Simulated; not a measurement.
# Cd_Si (+1) in a 72-atom cell of SiO2 (P3_121), part 2 of 2

Wanted: the geometry of Cd_Si at charge +1 in SiO2 (P3_121), and the states that it brings. We take a cell of 72 host atoms with 1 Si taken out and 1 Cd put in.

Plane-wave PAW DFT, r2SCAN; relaxation and single points of a defect supercell at fixed charge in a uniform background.

So far: The structure; Relaxing the atoms, r2SCAN.

### Step 3. Levels and charges at this geometry

Level of this step: plane-wave PAW DFT, r2SCAN; single point of a charged defect supercell on the structure relaxed with r2SCAN; PAW set soft_1.

Defect states can disperse in a cell of this size, so the energy is taken again at a 2×2×2 shifted mesh, on the relaxed structure. This run also reports how far each state near the gap is spread, and the spin density at the nuclei.

The sampling is now a 2×2×2 shifted mesh.

The input, qp1_M3.point/input.yaml:

```yaml
crystal:
  checkpoint: "../qp1_M3.relax.run"
  host: checkpoint
total_charge: 1
basis:
  ecutwfc: 500
  xc_grid: 2
hamiltonian:
  xc: r2scan
  pseudopotentials: { kind: paw, paw: { folder: soft_1 } }
kpoints:
  mp_grid: { grid: [2, 2, 2], shift: [0.5, 0.5, 0.5] }
magnetization:
  spin_polarized: true
  initial_magnetization: 3
  spin_locking: { lock_magnetization: hard }
scf:
  occupations: { method: fermi_dirac, width: 0.01 }
  max_iter: 80
output:
  forces: true
  eigenvalues: true
  charged_corrections:
    epsilon: [2.49, 2.49, 2.52]
    static_epsilon: [4.64, 4.64, 4.86]
    defect_position: [0.265514, 0.265514, 0.5]
  eigenstates: { localisation: true }
  populations: true
  efg: {}
checkpoint:
  read: "../qp1_M3.relax.run"
  write: "../qp1_M3.point.run"
  compress: false
  write_wavefunctions: false
  write_every: 100000
```

Command:

```bash
$ dft run input.yaml --threads 4 --pin off --max-ram 15073MiB --backend cpu --events-out ev --progress --plain --runs-dir out
```

Numbers of over 12 decimals in the logs are rounded to 6 here.

The log of the run:

```text
[...]
crystal.checkpoint: the structure is that of <dir>, a `relax` run, at its step 11: its result, under r2scan at a charge of 1 e; 72 atoms read, 0 with a starting moment; crystal.structure_sha256 for this input is
Cd: output.efg is read without spin–orbit coupling, which moves field gradients at and beside such atoms by some per cent and up to a factor of two; PAW files take it under magnetization.noncollinear and magnetization.spin_orbit
[...]
Crystal: 72 atoms, lattice volume = 908.797 Å³
Basis set: ecut = 500 eV, 23025 PW (Γ), exchange–correlation on 144×144×160 points (8 copies of the dense FFT grid, shifted against one another)
Bands: 273, of which v1, the nominal top of the filled ones, is band 200 counted from 1 (199 counted from 0)
Symmetry: 1 space group operations
[...]
k-points: 4 of 8 (time reversal used)
[...]
Stability of the state it starts from, as read at its close in the collinear treatment: not read, because the mixer in use, unlike msr1, does not test its closes by its own steps (another_mixer); its run was given moments
Starting moments: Σ|m| = 3 μB on 72 of 72 sites; this step starts from the density that it was given
[...]
SCF iter  11: F=-50343.014915 eV  HF=-50343.014915 eV  |F-HF|=2.26e-8  |Δ(HF+E_count)|=   6.26e-8  Δρ=2.22e-6 (↑1.13e-6 ↓2.22e-6)  dr2=7.56e-8  dr2_τ=9.21e-10  dr2_m=6.31e-9  M=3.000 μB ∫|m|=3.370 μB  ethr=2.51e-11  ⟨swp⟩=4.9  Hψ=8479  notcnv=0
SCF 1 converged in 11 iterations: F = -50343.014915 eV  dr2 = 7.56e-8
[...]
this state was not tested for a lower state beside it, because the mixer in use, unlike msr1, does not test its closes by its own steps (another_mixer; see scf.mixing.algorithm and scf.lower_state_search)
SCF converged after 11 iterations
Magnetization: 3.0000 μB (201.0000 up, 198.0000 down)
Absolute magnetization: 3.3704 μB (∫|ρ↑−ρ↓|, with the PAW one-centre terms)
[...]
Per-site moments (μB) at R_I (Å): [(-6.495940557206158e-5, 0.664780), (-0.00228245, 0.660811), (-8.765033606987934e-5, 0.661100), [... 69 left out ...]
Free energy (F): -50343.014915 eV
[...]
Internal energy: -50343.014912 eV  (E = F + TS)
E sigma→0 (E₀):  -50343.014913 eV
Entropy (-TS):   -0.000004 eV (-0.000 meV/atom)
Fermi energy:    2.757801 (↑ 5.435925, ↓ 2.757801) eV
[...]
--- Forces (eV/Å), atoms counted from 1 ---
  atom   1  Si     0.00644373     0.00999098    -0.00818039
  atom   2  Si    -0.01711534    -0.01219910    -0.00091795
  [... 1 atom left out ...]
  atom   4  O      0.00781267     0.00867235     0.00235658
  [... 4 atoms left out ...]
  atom   9  O     -0.00230488    -0.00125797     0.00785252
  atom  10  Cd    -0.00468273     0.00362462    -0.00258044
  [... 1 atom left out ...]
  atom  12  Si     0.03676815     0.01275694     0.01792794
  [... 1 atom left out ...]
  atom  14  O      0.00580477    -0.00542259     0.00964126
  [... 1 atom left out ...]
  atom  16  O     -0.01116216     0.00761611    -0.01187582
  [... 13 atoms left out ...]
  atom  30  Si    -0.00132208    -0.00815762    -0.00038192
  [... 7 atoms left out ...]
  atom  38  Si     0.00732214    -0.00523514    -0.01961844
  [... 6 atoms left out ...]
  atom  45  O      0.00313536    -0.00432841    -0.00717233
  [... 27 atoms left out ...]
  max |Σ_I F_I| component: 1.18e-3 eV/Å
--- PAW observables at the nuclei: V_zz in 10²¹ V/m², potentials from the cell's mean, atoms counted from 1 ---
  [... 2 lines on atoms farther from the defect left out ...]
  atom   2  Si V_zz =    +1.154092   η = 0.7701   by run symmetry: allowed
            electrostatic potential = -1354.681462 V   contact ρ = 12845.852909 e/Å³   contact ρ_s (e/Å³): all electrons -0.170404, valence -0.165343
  [... 2 lines on atoms farther from the defect left out ...]
  atom   4  O  V_zz =    +8.277491   η = 0.8355   by run symmetry: allowed
[...]
atom   9  O  V_zz =   +17.953624   η = 0.4183   by run symmetry: allowed
[...]
atom  10  Cd V_zz =    +9.417462   η = 0.4396   by run symmetry: allowed
[...]
atom  12  Si V_zz =    +1.156751   η = 0.8334   by run symmetry: allowed
[...]
atom  14  O  V_zz =   +18.045187   η = 0.4182   by run symmetry: allowed
[...]
atom  16  O  V_zz =    +7.908259   η = 0.8444   by run symmetry: allowed
[...]
atom  30  Si V_zz =    +2.400958   η = 0.6820   by run symmetry: allowed
[...]
atom  38  Si V_zz =    +2.388289   η = 0.6863   by run symmetry: allowed
[...]
atom  45  O  V_zz =    +8.664111   η = 0.3348   by run symmetry: allowed
[...]
F Makov-Payne    = n/a  (the rows are of the electrons' constant alone; dft place-levels tells what screens the charge)
[...]
--- Band table (eV; the first three rows and the last of 8) ---
[...]
[... further k-points left out ...]
--- Löwdin populations: 72 sites ---
  site symbol       q [e]    m [muB]
     0     Si      2.1919    -0.0006
     1     Si      2.2320    -0.0171
  [... 1 atom left out ...]
     3      O      6.7495     0.4235
  [... 4 atoms left out ...]
     8      O      6.5436     0.8033
     9     Cd     18.3457     0.0587
  [... 1 atom left out ...]
    11     Si      2.2317    -0.0174
  [... 1 atom left out ...]
    13      O      6.5429     0.8048
  [... 1 atom left out ...]
    15      O      6.7461     0.4291
  [... 13 atoms left out ...]
    29     Si      2.2118    -0.0310
  [... 7 atoms left out ...]
    37     Si      2.2119    -0.0311
  [... 6 atoms left out ...]
    44      O      6.7894     0.0085
  [... 27 atoms left out ...]
  spilling = 0.012959 (of n_electrons = 399.000000)
```

Run time: 5.3 min. Hardware: 4 threads of Arm Neoverse V1, shared host; peak memory 6.4 GiB; 20 min of CPU time.

In the SCF lines HF is the Harris–Foulkes energy and dr2 the Hartree energy of the density residual, in eV; the loop may stop once dr2 is under the threshold and the program's other checks hold. Hψ counts applications of the Hamiltonian.

Under r2SCAN at a 2×2×2 shifted mesh the largest force component on this structure is 0.04 eV/Å.

From eigenstates.tsv, first k-point; energies on the run's zero. The participation number counts the atoms that a state is spread over, of 72; bands count from 0.

| spin | band | energy (eV) | occupation | participation | largest share on | share |
| --- | --- | --- | --- | --- | --- | --- |
| down | 192 | 2.134 | 1.00 | 32.3 | O4 | 0.08 |
| down | 193 | 2.154 | 1.00 | 26.2 | O68 | 0.08 |
| down | 194 | 2.175 | 1.00 | 34.0 | O13 | 0.06 |
| down | 195 | 2.214 | 1.00 | 31.4 | O58 | 0.06 |
| down | 196 | 2.283 | 1.00 | 23.0 | O4 | 0.11 |
| down | 197 | 2.645 | 1.00 | 4.4 | O4 | 0.34 |
| down | 198 | 2.866 | 0.00 | 4.8 | O16 | 0.32 |
| down | 199 | 3.028 | 0.00 | 3.7 | O9 | 0.37 |
| down | 200 | 3.077 | 0.00 | 4.6 | O14 | 0.33 |
| down | 201 | 8.934 | 0.00 | 8.7 | Cd10 | 0.28 |
| down | 202 | 9.931 | 0.00 | 56.2 | Cd10 | 0.05 |
| up | 195 | 2.077 | 1.00 | 25.8 | O31 | 0.10 |
| up | 196 | 2.096 | 1.00 | 28.4 | O63 | 0.09 |
| up | 197 | 2.163 | 1.00 | 32.9 | O69 | 0.06 |
| up | 198 | 2.174 | 1.00 | 28.0 | O68 | 0.08 |
| up | 199 | 2.235 | 1.00 | 27.3 | O49 | 0.07 |
| up | 200 | 2.274 | 1.00 | 14.8 | O4 | 0.16 |
| up | 201 | 8.729 | 0.00 | 7.5 | Cd10 | 0.32 |
| up | 202 | 9.888 | 0.00 | 58.8 | Cd10 | 0.04 |
| up | 203 | 10.200 | 0.00 | 47.3 | O45 | 0.04 |
| up | 204 | 10.514 | 0.00 | 53.8 | O26 | 0.04 |
| up | 205 | 10.846 | 0.00 | 51.7 | O59 | 0.05 |

Under r2SCAN at the first k-point of a 2×2×2 shifted mesh, the highest filled state is spin down, spread over 4 of 72 atoms, and the lowest empty one, 0.22 eV above it, is spin down, spread over 5 of 72 atoms.

Valence electrons by atom (Löwdin), nearest atoms first, with the excess over far atoms of the same element, which can also hold differences between inequivalent host sites (the log counts sites from 0):

| atom | distance from the centre (Å) | electrons | excess |
| --- | --- | --- | --- |
| Cd10 | 0.04 | 18.346 | - |
| O4 | 2.06 | 6.749 | -0.035 |
| O16 | 2.07 | 6.746 | -0.038 |
| O9 | 2.11 | 6.544 | -0.240 |
| O14 | 2.12 | 6.543 | -0.241 |
| Si2 | 3.20 | 2.232 | 0.039 |
| Si12 | 3.21 | 2.232 | 0.039 |
| Si38 | 3.35 | 2.212 | 0.019 |

The largest moments in the atoms' spheres: O14 0.60, O9 0.60, O16 0.31, O4 0.31, Cd10 0.10, O42 0.08 μB.

Contact couplings A = (2/3) μ0 ge μB gN μN ρs / (2S h), for each element's most abundant magnetic isotope:

| atom | isotope | distance from the centre (Å) | contact spin density (e/Å³) | A (MHz) |
| --- | --- | --- | --- | --- |
| Cd10 | 111Cd | 0.04 | -3.15 | 148.3 |
| O9 | 17O | 2.11 | 0.749 | -22.4 |
| O14 | 17O | 2.12 | 0.748 | -22.4 |
| Si38 | 29Si | 3.35 | -0.297 | 13.0 |
| Si30 | 29Si | 3.35 | -0.297 | 13.0 |
| O16 | 17O | 2.07 | 0.364 | -10.9 |
| O4 | 17O | 2.06 | 0.355 | -10.6 |
| Si12 | 29Si | 3.21 | -0.174 | 7.6 |
| Si2 | 29Si | 3.20 | -0.170 | 7.5 |
| O42 | 17O | 4.17 | 0.141 | -4.2 |

### Step 4. Summary of results

```
charge                                                                 : +1
total moment                                                           : 3.00 μB, locked in the input
energy over the lowest state of this charge, uncorrected               : 0.03 eV
energy gained in the first finished relaxation of this state as set up : 12.82 eV, from the randomly displaced start
largest displacement from the ideal sites                              : 0.55 Å
neighbours of Cd10                                                     : O 2.04, O 2.04, O 2.14, O 2.14, Si 3.19, Si 3.19 Å
move of Cd10 off its site                                              : 0.03 Å
highest filled state at the first k-point                              : spin down, spread over 4 of 72 atoms
lowest empty state at the first k-point                                : 0.22 eV above it, spin down, spread over 5 of 72 atoms
largest moment in an atom's sphere                                     : 0.60 μB on O14; 1 other comes within a tenth of that
largest contact hyperfine coupling                                     : 148 MHz (111Cd, Cd10)
```

**Reading.** At charge +1 the cell relaxes by 12.82 eV from its start (a figure that depends in part on that start) in its first finished relaxation; after the last one (r2SCAN) atoms stand up to 0.55 Å from the ideal sites; at the first k-point the highest filled state is spread over 4 of 72 atoms and the lowest empty one lies 0.22 eV above it. Another run of this charge, with another spin or start, lies 0.03 eV lower under r2SCAN at a 2×2×2 shifted mesh, a margin that sampling or further relaxation can turn. The energy fell by 12.821 eV from the randomly displaced start; against the sites as typed, O16 ends farthest off, by 0.55 Å, once the mean shift is taken out. Limits: r2SCAN makes the gap too small and tends to spread out bound carriers; spin–orbit coupling, which can matter with heavy atoms, is left out.

[Logs are printed without paths, hosts, clocks, repeated set-up lines and the standing remarks that a program may print on its own settings, such as how far it seeks lower states.]

[Hosts, paths, dates, database ids (printed as entryN), source tags and the programs' standing remarks are cut or masked in the printed files.]

[A defect's name tells the site on which it was built; relaxed atoms can leave that site.]

[For some hosts the program warned that the k-mesh of the response run may be too coarse for force constants and the static dielectric constant; such warnings are not shown here.]
